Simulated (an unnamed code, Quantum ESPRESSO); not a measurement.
The system is KCl, space group Pm-3m.

```cif
data_structure
_symmetry_space_group_name_H-M 'P 1'
_symmetry_Int_Tables_number 1
_cell_length_a 3.6354
_cell_length_b 3.6354
_cell_length_c 3.6354
_cell_angle_alpha 90.000
_cell_angle_beta 90.000
_cell_angle_gamma 90.000
_cell_volume 48.05
loop_
_atom_site_label
_atom_site_type_symbol
_atom_site_fract_x
_atom_site_fract_y
_atom_site_fract_z
_atom_site_occupancy
K1 K 0.00000 0.00000 0.00000 1
Cl2 Cl 0.50000 0.50000 0.50000 1
```

Method: DFT LDA, scalar-relativistic, plane waves, PseudoDojo norm-conserving pseudopotentials (Quantum ESPRESSO 7.5). Settings: cutoff 72 Ry, 6×6×6 k-mesh, fixed occupations, response threshold 1.00e-18, field response on, 2×2×2 q-mesh.

**Question.** What does the calculation give for the Born charge (rows field, columns displacement), before the sum rule?

Neutrality makes the Born charges add up to zero. The most electronegative element, Cl, alone carries negative charge. Mean Born charge (rows field, columns displacement), before the sum rule: K1 1.18, Cl2 -1.19 e.

Born charge (rows field, columns displacement), before the sum rule (e), principal values of the symmetric part by kind of site:

```tsv
atom	atoms with these values	low	middle	high	mean
K1	1	1.18	1.18	1.18	1.18
Cl2	1	-1.19	-1.19	-1.19	-1.19
```

In full for K1:

```
1.18 0.00 0.00
0.00 1.18 0.00
0.00 0.00 1.18
```

Measured cost of this study's runs, whether or not they are used above (LDA, KCl, 2 atoms, k-mesh 6×6×6, cutoff 72 Ry), all on 2 MPI ranks of Intel Xeon Platinum 8488C (Sapphire Rapids), shared host:

| program | run | q-mesh | wall time |
| --- | --- | --- | --- |
| Quantum ESPRESSO's pw.x | SCF | – | 7 s |
| Quantum ESPRESSO's ph.x | phonons by linear response | 2×2×2 | 5.6 min |

Each time is that of one step. Some steps read the files of earlier runs, which need not all be listed here.

[Host names and launcher messages were left out of these logs when they were recorded.]

[Logs are printed without paths, hosts, clocks, repeated set-up lines and the standing remarks that a program may print on its own settings, such as how far it seeks lower states.]

[Hosts, paths, dates, database ids (printed as entryN), source tags and the programs' standing remarks are cut or masked in the printed files.]
